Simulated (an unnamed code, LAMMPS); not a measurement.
## Glassy 43SiO2-29B2O3-14K2O-14Al2O3 (mol %) (81 atoms): cheaper and dearer calculations compared

Aim: see how far forces, energy, pressure and gap of glassy 43SiO2-29B2O3-14K2O-14Al2O3 (mol %) (81 atoms) move when the settings change, and what each change costs. A setting counts as converged where the r.m.s. difference of forces stays under 1 % of the r.m.s. force.

Main program and level: unnamed code; Kohn-Sham DFT, PBE, PAW (set soft_2), plane waves.

### Step 1. The starting structure

The cell holds 81 atoms: 9 Si, 12 B, 6 K, 6 Al and 48 O. Cell: a = 10.228 Å, b = 10.228 Å, c = 10.228 Å, α = 90.0°, β = 90.0°, γ = 90.0°. 81 atoms (9 Si, 12 B, 6 K, 6 Al, 48 O) placed at random at 2.31 g/cm³, melted at 3000 K for 20 ps at fixed volume with the Buckingham and Coulomb pair potential of Guillot and Sator (Geochim. Cosmochim. Acta 71, 1249 (2007)) with the boron terms of Wang et al. (J. Non-Cryst. Solids 498, 294 (2018)). Quenched from 3000 K to 300 K at 10 K/ps and fixed volume, held 10 ps at zero pressure.

Limits known from the start: The quench rate of 10 K/ps is many orders above laboratory rates, so the cell is likely richer in defects and strain than a real sample. The network of bonds at the start is that of the classical potential that made the cell, and needn't be the one that DFT or experiment would give. Only the Γ point is sampled in the main run, in a cell whose shortest periodic width is 10 Å.

### Step 2. The classical run that made the cell

A classical potential supplies the starting structure, since it reaches far longer times than DFT.

This step: classical MD, Buckingham and Coulomb pair potential of Guillot and Sator (Geochim. Cosmochim. Acta 71, 1249 (2007)) with the boron terms of Wang et al. (J. Non-Cryst. Solids 498, 294 (2018)) (LAMMPS 22 Jul 2025 - Update 4).

in.lmp reads:

```
# melt-quench of Si9B12K6Al6O48
units metal
atom_style charge
boundary p p p
region box block 0 10.3572 0 10.3572 0 10.3572
create_box 5 box
mass 1 28.0850   # Si
mass 2 10.8100   # B
mass 3 39.0983   # K
mass 4 26.9815   # Al
mass 5 15.9990   # O
create_atoms 1 random 9 638897 NULL overlap 1.5 maxtry 2000
create_atoms 2 random 12 638904 NULL overlap 1.5 maxtry 2000
create_atoms 3 random 6 638911 NULL overlap 1.5 maxtry 2000
create_atoms 4 random 6 638918 NULL overlap 1.5 maxtry 2000
create_atoms 5 random 48 638925 NULL overlap 1.5 maxtry 2000
pair_style buck/coul/long 9.0
pair_coeff * * 0.0 1.0 0.0
pair_coeff 1 5 50306.10 0.161 46.2978   # Si-O
pair_coeff 2 5 206941.81 0.124 35.0018   # B-O
pair_coeff 3 5 2284.77 0.29 0   # K-O
pair_coeff 4 5 28538.42 0.172 34.5778   # Al-O
pair_coeff 5 5 9022.79 0.265 85.0921   # O-O
pair_coeff 2 2 484.40 0.35 0.0   # B-B
pair_coeff 1 2 337.70 0.29 0.0   # Si-B
set type 1 charge 1.89
set type 2 charge 1.4175
set type 3 charge 0.4725
set type 4 charge 1.4175
set type 5 charge -0.945
kspace_style pppm 1.0e-4
neigh_modify delay 0 every 1 check yes
thermo_style custom step time temp pe press density
thermo_modify norm yes
# [... 17 lines left out ...]
fix md all nvt temp 3000 300 0.1
run 270000 post no
unfix md
thermo 3333
fix md all npt temp 300 300 0.1 iso 0 0 1
run 10000 post no
unfix md
write_dump all custom glass.dump id type xs ys zs modify sort id
```

The run is started by

```
$ lmp -in in.lmp -log none -nocite
```

Numbers of over 12 decimals in the logs are rounded to 6 here.

Log:

```text
LAMMPS (22 Jul 2025 - Update 4)
Created orthogonal box = (0 0 0) to (10.3572 10.3572 10.3572)
Created 9 atoms
Created 12 atoms
Created 6 atoms
Created 6 atoms
Created 48 atoms
PPPM initialization ...
  G vector (1/distance) = 0.33009149
  grid = 9 9 9
  estimated relative force accuracy = 5.1938878e-05
   Step          Time           Temp          PotEng         Press         Density
         0   0              0              0.15769323     912452.51      2.3120043
       100   0.1            0             -10.054265      2911.6654      2.3120043
       148   0.148          0             -10.149055     -5076.4812      2.3120043
Minimization stats:
  Stopping criterion = energy tolerance
  Energy initial, next-to-last, final =
     0.157693227806741  -10.1482722100558  -10.1490545092621
  Force two-norm initial, final = 338.87504 2.6976136
  Iterations, force evaluations = 148 255
[... 7 lines left out ...]
      3333   3.333          2988.7987     -9.7697437      82148.986      2.3120043
      6666   6.666          3407.6076     -9.7798491      48150.187      2.3120043
      9999   9.999          3222.408      -9.8492952     -18813.697      2.3120043
     13332   13.332         2569.0886     -9.7852654     -1512.789       2.3120043
     16665   16.665         3227.9005     -9.74191        58602.692      2.3120043
[... 2 lines left out ...]
   Step          Time           Temp          PotEng         Press         Density
[... 12 lines left out ...]
   Step          Time           Temp          PotEng         Press         Density
[... 1 line left out ...]
    293304   293.304        306.13497     -10.272723     -1825.1661      2.3963162
    296637   296.637        277.67319     -10.275139      8918.7659      2.4114671
    299970   299.97         270.26675     -10.278276     -9870.3316      2.3874111
    301000   301            318.40694     -10.277042     -501.6174       2.4004912
```

### Step 3. Plane-wave single point

The first run fixes the reference, at a cutoff of 420 eV.

input.yaml reads:

```yaml
crystal:
  lattice:
    - [10.22834, 0.0, 0.0]
    - [0.0, 10.22834, 0.0]
    - [0.0, 0.0, 10.22834]
  atoms:
    - { symbol: Si, position: [0.49816, 0.84484, 0.4851] }
    - { symbol: Si, position: [0.34811, 0.03431, 0.88528] }
    - { symbol: Si, position: [0.85261, 0.796, 0.3924] }
    - { symbol: Si, position: [0.70364, 0.92752, 0.1669] }
    - { symbol: Si, position: [0.74872, 0.64436, 0.06599] }
    - { symbol: Si, position: [0.11636, 0.39894, 0.08934] }
    - { symbol: Si, position: [0.9517, 0.00766, 0.98483] }
    - { symbol: Si, position: [0.40882, 0.32434, 0.98337] }
    - { symbol: Si, position: [0.87755, 0.29807, 0.91258] }
    - { symbol: B, position: [0.04036, 0.20355, 0.28992] }
    - { symbol: B, position: [0.5684, 0.61003, 0.5733] }
    - { symbol: B, position: [0.78927, 0.25869, 0.34225] }
    - { symbol: B, position: [0.46027, 0.00555, 0.24687] }
    - { symbol: B, position: [0.18838, 0.91643, 0.08592] }
    - { symbol: B, position: [0.30363, 0.16343, 0.63717] }
    - { symbol: B, position: [0.80256, 0.52148, 0.30119] }
    - { symbol: B, position: [0.66344, 0.30555, 0.11319] }
    - { symbol: B, position: [0.82508, 0.76492, 0.6781] }
    - { symbol: B, position: [0.128, 0.81392, 0.32343] }
    - { symbol: B, position: [0.67082, 0.19877, 0.58833] }
    - { symbol: B, position: [0.0377, 0.64015, 0.0569] }
    - { symbol: K, position: [0.16964, 0.50508, 0.71694] }
    - { symbol: K, position: [0.43664, 0.35042, 0.34857] }
    - { symbol: K, position: [0.96386, 0.09129, 0.6012] }
    - { symbol: K, position: [0.40438, 0.60479, 0.21317] }
    - { symbol: K, position: [0.40242, 0.69005, 0.87776] }
    - { symbol: K, position: [0.06558, 0.46154, 0.47336] }
    - { symbol: Al, position: [0.20833, 0.79476, 0.52654] }
    - { symbol: Al, position: [0.63308, 0.97293, 0.73734] }
    - { symbol: Al, position: [0.77936, 0.54105, 0.76453] }
    - { symbol: Al, position: [0.44619, 0.38156, 0.67616] }
    - { symbol: Al, position: [0.0358, 0.75933, 0.80691] }
    - { symbol: Al, position: [0.26196, 0.06909, 0.38987] }
    - { symbol: O, position: [0.67376, 0.77601, 0.10281] }
    - { symbol: O, position: [0.44634, 0.39262, 0.84382] }
    - { symbol: O, position: [0.12838, 0.17138, 0.39047] }
    - { symbol: O, position: [0.37294, 0.17363, 0.95965] }
    - { symbol: O, position: [0.46091, 0.53565, 0.59945] }
    - { symbol: O, position: [0.93733, 0.14858, 0.91288] }
    - { symbol: O, position: [0.69201, 0.2498, 0.2342] }
    - { symbol: O, position: [0.90726, 0.67578, 0.06188] }
    - { symbol: O, position: [0.73253, 0.21048, 0.46373] }
    - { symbol: O, position: [0.98795, 0.83366, 0.3227] }
    - { symbol: O, position: [0.73092, 0.53777, 0.18493] }
    - { symbol: O, position: [0.71524, 0.57809, 0.92442] }
    - { symbol: O, position: [0.56652, 0.70229, 0.47002] }
    - { symbol: O, position: [0.8382, 0.38235, 0.78506] }
    - { symbol: O, position: [0.07763, 0.99671, 0.07734] }
    - { symbol: O, position: [0.10786, 0.66875, 0.94398] }
    - { symbol: O, position: [0.0963, 0.276, 0.19069] }
    - { symbol: O, position: [0.27251, 0.09335, 0.75132] }
    - { symbol: O, position: [0.73667, 0.83444, 0.7546] }
    - { symbol: O, position: [0.71622, 0.12848, 0.69467] }
    - { symbol: O, position: [0.82086, 0.98398, 0.06918] }
    - { symbol: O, position: [0.18503, 0.91781, 0.40663] }
    - { symbol: O, position: [0.19176, 0.82809, 0.19266] }
    - { symbol: O, position: [0.83474, 0.39642, 0.34878] }
    - { symbol: O, position: [0.35649, 0.09247, 0.25232] }
    - { symbol: O, position: [0.97403, 0.88998, 0.8811] }
    - { symbol: O, position: [0.48865, 0.98396, 0.82421] }
    - { symbol: O, position: [0.5403, 0.34966, 0.07821] }
    - { symbol: O, position: [0.16119, 0.69381, 0.39176] }
    - { symbol: O, position: [0.84885, 0.80927, 0.55205] }
    - { symbol: O, position: [0.68875, 0.59123, 0.63269] }
    - { symbol: O, position: [0.00629, 0.38387, 0.97813] }
    - { symbol: O, position: [0.74102, 0.88388, 0.31311] }
    - { symbol: O, position: [0.36547, 0.80594, 0.56685] }
    - { symbol: O, position: [0.90666, 0.18072, 0.29556] }
    - { symbol: O, position: [0.90122, 0.66586, 0.73836] }
    - { symbol: O, position: [0.84234, 0.63686, 0.36262] }
    - { symbol: O, position: [0.75778, 0.30102, 0.01897] }
    - { symbol: O, position: [0.30055, 0.29654, 0.64151] }
    - { symbol: O, position: [0.09036, 0.5472, 0.1457] }
    - { symbol: O, position: [0.11856, 0.8014, 0.66462] }
    - { symbol: O, position: [0.57412, 0.29017, 0.61302] }
    - { symbol: O, position: [0.27991, 0.9271, 0.98755] }
    - { symbol: O, position: [0.5817, 0.94274, 0.56981] }
    - { symbol: O, position: [0.56754, 0.01691, 0.16675] }
    - { symbol: O, position: [0.26931, 0.39237, 0.03703] }
    - { symbol: O, position: [0.45606, 0.90695, 0.33954] }
    - { symbol: O, position: [0.35565, 0.10584, 0.52832] }
kpoints:
  mp_grid: { grid: [1, 1, 1] }
hamiltonian:
  xc: pbe
scf:
  occupations: { method: gaussian, width: 0.025 }
output:
  forces: true
  stress: true
  populations: true
  dos:
    method: { smearing: { sigma: 0.08 } }
    de: 0.1
    projected: { site_lists: { Al: [Al], B: [B], K: [K], O: [O], Si: [Si] } }
  eigenvalues: true
  bader: true
  write_density: true
  write_potential: true
  volumetric_format: npy
  elf: true
```

The run is started by

```
$ dft run input.yaml --threads 4 --pin off --max-ram 8192MiB --backend cpu --events-out ev --progress --plain --runs-dir out
```

Log:

```text
Engine: dft, aarch64-unknown-linux-gnu
Pseudopotentials: kind: paw
Pseudopotential: Si, paw, valence charge 4, recommended cutoff 420 eV (normal), Si.paw
Pseudopotential: B, paw, valence charge 3, recommended cutoff 420 eV (normal), B.paw
Pseudopotential: K, paw, valence charge 9, recommended cutoff 420 eV (normal), K.paw
Pseudopotential: Al, paw, valence charge 3, recommended cutoff 420 eV (normal), Al.paw
Pseudopotential: O, paw, valence charge 6, recommended cutoff 420 eV (normal), O.paw
[... 5 lines on functional and potentials left out ...]
Crystal: 81 atoms, lattice volume = 1070.078 Å³
Basis set: ecut = 420 eV, 20863 PW (Γ), exchange–correlation on 144×144×144 points (8 copies of the dense FFT grid, shifted against one another)
Bands: 297, of which v1, the nominal top of the filled ones, is band 216 counted from 1 (215 counted from 0)
Symmetry: 1 space group operations
Space group: P1 (ITA 1), of the structure as read, at distance tolerance 1.0e-4 Å
k-points: 1
[... 11 lines on functional and potentials left out ...]
Initial density: superposition of atomic densities (neutral atoms: chi_scale 0, normalization atom), corrected by the library's trained network
Initial wavefunctions: pseudopotential atomic-orbital guess
Functional: x = pbe(κ = 0.804, μ = 0.219515), c = pbe(β = 0.066725)
SCF iter   1: F=—  HF=-47361.264485 eV  |F-HF|=—  |Δ(HF+E_count)|=         —  Δρ=2.64e-3  dr2=6.94e-2  ethr=1.77e-3  ⟨swp⟩=7.0  Hψ=1448  notcnv=0  defer=55
preconditioner: auto → Resta (q_TF=auto, 2.346 Å⁻¹)  ε∞=3.3  [insulator: Δε(μ)=2.934 eV  Ē_g=15.507 eV  σ=0.025 eV  W_gap=1.00  n_scr=250 (ndim 8)  ℏωp=23.3 eV  f_vac=0.119  D(μ)=0.00/eV (n_scr^D=0)  ε∞_Penn≈3.3]
SCF iter   2: F=—  HF=-47361.270192 eV  |F-HF|=—  |Δ(HF+E_count)|=   5.71e-3  Δρ=1.39e-3  dr2=1.78e-2  ethr=1.61e-5  ⟨swp⟩=2.0  Hψ=513  notcnv=0  defer=77
SCF iter   3: F=—  HF=-47361.273908 eV  |F-HF|=—  |Δ(HF+E_count)|=   3.72e-3  Δρ=6.07e-4  dr2=4.80e-3  ethr=4.13e-6  ⟨swp⟩=2.0  Hψ=402  notcnv=0  defer=77
SCF iter   4: F=—  HF=-47361.273810 eV  |F-HF|=—  |Δ(HF+E_count)|=   9.79e-5  Δρ=1.57e-4  dr2=4.32e-4  ethr=1.11e-6  ⟨swp⟩=2.0  Hψ=401  notcnv=0  defer=77
SCF iter   5: F=—  HF=-47361.273881 eV  |F-HF|=—  |Δ(HF+E_count)|=   7.06e-5  Δρ=7.89e-5  dr2=6.69e-5  ethr=1.00e-7  ⟨swp⟩=2.0  Hψ=387  notcnv=0  defer=77
SCF iter   6: F=—  HF=-47361.275372 eV  |F-HF|=—  |Δ(HF+E_count)|=   1.49e-3  Δρ=3.97e-5  dr2=1.46e-5  ethr=1.55e-8  ⟨swp⟩=2.0  Hψ=430  notcnv=0  defer=77
SCF iter   7: F=—  HF=-47361.275373 eV  |F-HF|=—  |Δ(HF+E_count)|=   6.98e-7  Δρ=1.28e-5  dr2=1.84e-6  ethr=3.37e-9  ⟨swp⟩=2.0  Hψ=429  notcnv=0  defer=77
SCF iter   8: F=—  HF=-47361.275374 eV  |F-HF|=—  |Δ(HF+E_count)|=   1.06e-6  Δρ=4.64e-6  dr2=2.21e-7  ethr=4.26e-10  ⟨swp⟩=2.0  Hψ=399  notcnv=0  defer=77
SCF iter   9: F=-47361.275374 eV  HF=-47361.275374 eV  |F-HF|=1.05e-8  |Δ(HF+E_count)|=   7.71e-8  Δρ=2.40e-6  dr2=5.13e-8  ethr=2.31e-11  ⟨swp⟩=21.0  Hψ=2700  notcnv=0
SCF 1 converged in 9 iterations: F = -47361.275374 eV  dr2 = 5.13e-8
  greatest PAW one-centre occupation: 0.987 electrons in one spin orbital (limit 2), on the K atom at site 21 (counted from 0), in its partial waves of l = 0
SCF converged after 9 iterations
Free energy (F): -47361.275374 eV
Harris-Foulkes:  -47361.275374 eV  (|F-HF|=1.05e-8)
Internal energy: -47361.275374 eV  (E = F + TS)
E sigma→0 (E₀):  -47361.275374 eV
Fermi energy:    5.346850 eV
--- Per-component energies (eV) ---
  E_band       = -2189.167001
  E_kinetic    = 11170.123860
  E_local      = -28336.529599  (includes V_loc(G=0)·N_el)
  E_nonlocal   = 2793.471177
  E_hartree    = 10382.800121
  E_xc         = -5480.868554
  E_vxc        = -6570.141337  (∫ρ·V_xc dr)
  E_paw        = -20682.762917  (= ΣΔE_a)
  E_vpaw       = -2011.808199  (= ΣTr[D̂ρ^β])
  E_aug_tail   = 0.122339  (compensation charges beyond the density's cutoff)
  E_ewald      = -17207.631801
  E_smearing   = -0.000000  (= −TS)
  E_closure    = 0.000000  (closes the sum)
  Σ components = -47361.275374   (vs F -47361.275374, Δ=0.00e0)
--- Forces (eV/Å), atoms counted from 1 ---
  atom   1  Si    -1.23316221     1.45286905     0.86692355
  atom   2  Si     1.64990926     1.60415612    -1.97027622
  atom   3  Si     0.58354238    -0.78929930    -0.89039995
  atom   4  Si     0.66010032    -0.82460449    -1.48934878
  atom   5  Si     2.17655830    -1.01115003    -1.58043137
  atom   6  Si    -0.83611416    -1.41556038     0.41632845
  atom   7  Si    -0.25645847    -1.46985433    -0.70746201
  atom   8  Si     0.70729527    -0.44297986    -1.24070096
  atom   9  Si     0.05045284     0.51712734     2.54188194
  atom  10  B     -1.36900598    -0.03582847     1.16666928
  atom  11  B      1.35358351     0.13994566    -0.66697067
  atom  12  B     -0.16055685    -0.42507130    -1.21015770
  atom  13  B     -0.28642297     0.46592821     1.21142770
  atom  14  B     -2.39685803    -0.16566819     2.14644112
[...]
atom  80  O      0.42023127    -1.20694315     0.38498593
  atom  81  O     -1.25894456     0.19084200     0.21485366
  max |Σ_I F_I| component: 9.78e-5 eV/Å
--- Stress (GPa, compression-positive) ---
       -0.909314       0.785531       1.894113
        0.785522      -0.224802       2.436652
        1.894113       2.436656      -2.174113
  P = ⅓ Tr σ = -1.1027 GPa (-11.027 kbar)
--- Band table (eV) ---
  k-point 0: bands = ["-27.3384", "-27.0309", "-26.5335", "-26.4833", [... 281 levels ...], "12.8623", "12.8911", "12.9099", "12.9945", "13.0936", "13.0992", "13.1289", "13.1783", "13.2475", "13.3076", "13.3856", "13.4273"]
--- Löwdin populations: 81 sites ---
  site symbol       q [e]
     0     Si      2.2823
     1     Si      2.2483
     2     Si      2.2498
[...]
80      O      6.6121
  spilling = 0.009597 (of n_electrons = 432.000000)
--- Bader charges: 81 sites ---
  site symbol  charge [e]  shift [e]
     0     Si      3.2724     0.0106
     1     Si      3.2644     0.0101
     2     Si      3.2827     0.0100
[...]
80      O     -1.6058     0.0008
  estimated error of the sums over rays = 5.7e-4 e
```

Run time: 3 min. Hardware: 4 threads of Arm Neoverse V2, shared host; peak memory 1.3 GiB.

Numbers from this run:

| Quantity | Value |
| --- | --- |
| free energy | -47361.2754 eV |
| free energy per atom | -584.7071 eV/atom |
| SCF cycles | 9 |
| pressure | -1.103 GPa |
| r.m.s. force component | 1.036 eV/Å |
| longest force | 3.828 eV/Å |
| Fermi energy | 5.347 eV |
| gap (highest filled to lowest empty level) | 2.8 eV |
| spilling of the projection | 0.009597 |

The r.m.s. force component of 1.0 eV/Å and the pressure of -1.1 GPa set the scale for the differences below.

### Step 4. Own harder PAW set (930 eV)

Another set of potentials is tried, to see how much of the result hangs on them. The valence count goes from 432 to 480 electrons, so the frozen core changes too. Besides, the cutoff goes from 420 to 930 eV.

This step: Kohn-Sham DFT, PBE, PAW (dft set), plane waves (unnamed code).

input.yaml, the sections that differ from step 3:

```yaml
hamiltonian:
  xc: pbe
  pseudopotentials: { kind: paw, source: dft }
output:
  forces: true
  stress: true
  populations: intrinsic
  dos:
    method: { smearing: { sigma: 0.08 } }
    de: 0.1
    projected: { site_lists: { Al: [Al], B: [B], K: [K], O: [O], Si: [Si] } }
  eigenvalues: true
# crystal, kpoints, scf: as in step 3
```

Log:

```text
[...]
Crystal: 81 atoms, lattice volume = 1070.078 Å³
Basis set: ecut = 930 eV, 68891 PW (Γ), exchange–correlation on 240×240×240 points (8 copies of the dense FFT grid, shifted against one another)
Bands: 321, of which v1, the nominal top of the filled ones, is band 240 counted from 1 (239 counted from 0)
Symmetry: 1 space group operations
[...]
k-points: 1
[...]
SCF iter   1: F=—  HF=-58758.407941 eV  |F-HF|=—  |Δ(HF+E_count)|=         —  Δρ=9.87e-2  dr2=1.12e2  ethr=3.10e-3  ⟨swp⟩=10.0  Hψ=1810  notcnv=0  defer=63
[...]
SCF iter  11: F=—  HF=-58720.688015 eV  |F-HF|=—  |Δ(HF+E_count)|=   2.63e-6  Δρ=9.27e-6  dr2=8.00e-7  ethr=9.20e-10  ⟨swp⟩=2.0  Hψ=453  notcnv=0  defer=77
SCF iter  12: F=-58720.688015 eV  HF=-58720.688015 eV  |F-HF|=5.56e-8  |Δ(HF+E_count)|=   2.51e-7  Δρ=2.18e-6  dr2=6.05e-8  ethr=2.08e-11  ⟨swp⟩=18.0  Hψ=2738  notcnv=0
SCF 1 converged in 12 iterations: F = -58720.688015 eV  dr2 = 6.05e-8
[...]
SCF converged after 12 iterations
Free energy (F): -58720.688015 eV
[...]
Internal energy: -58720.688015 eV  (E = F + TS)
E sigma→0 (E₀):  -58720.688015 eV
Fermi energy:    5.523919 eV
[...]
Σ components = -58720.688015   (vs F -58720.688015, Δ=0.00e0)
--- Forces (eV/Å), atoms counted from 1 ---
  atom   1  Si    -1.23205337     1.44630990     0.86594071
  atom   2  Si     1.65317253     1.60197084    -1.96695019
  atom   3  Si     0.58387565    -0.78861724    -0.88949200
  atom   4  Si     0.66209653    -0.82393431    -1.48947466
[...]
atom  81  O     -1.25745087     0.18968567     0.21579688
  max |Σ_I F_I| component: 9.55e-6 eV/Å
--- Stress (GPa, compression-positive) ---
       -0.914164       0.792146       1.893507
        0.792146      -0.232296       2.441254
        1.893507       2.441254      -2.180991
  P = ⅓ Tr σ = -1.1092 GPa (-11.092 kbar)
--- Band table (eV) ---
[...]
--- intrinsic populations: 81 sites ---
  site symbol       q [e]
     0     Si      2.2422
     1     Si      2.2140
     2     Si      2.2110
[...]
80      O      6.6804
  spilling = -0.000000 (of n_electrons = 480.000000)
```

Run time: 45 s. Hardware: 4 threads; peak memory 4 GiB; 2.9 min of CPU time.

Keys that differ from the reference: hamiltonian.pseudopotentials.kind = "paw" and hamiltonian.pseudopotentials.source = "dft".

Forces differ from the reference by 5.7 meV/Å r.m.s., 0.55 % of their size.

[end of part 1 of 3]

[Logs are printed without paths, hosts, clocks, repeated set-up lines and the standing remarks that a program may print on its own settings, such as how far it seeks lower states.]

[Hosts, paths, dates, database ids (printed as entryN), source tags and the programs' standing remarks are cut or masked in the printed files.]
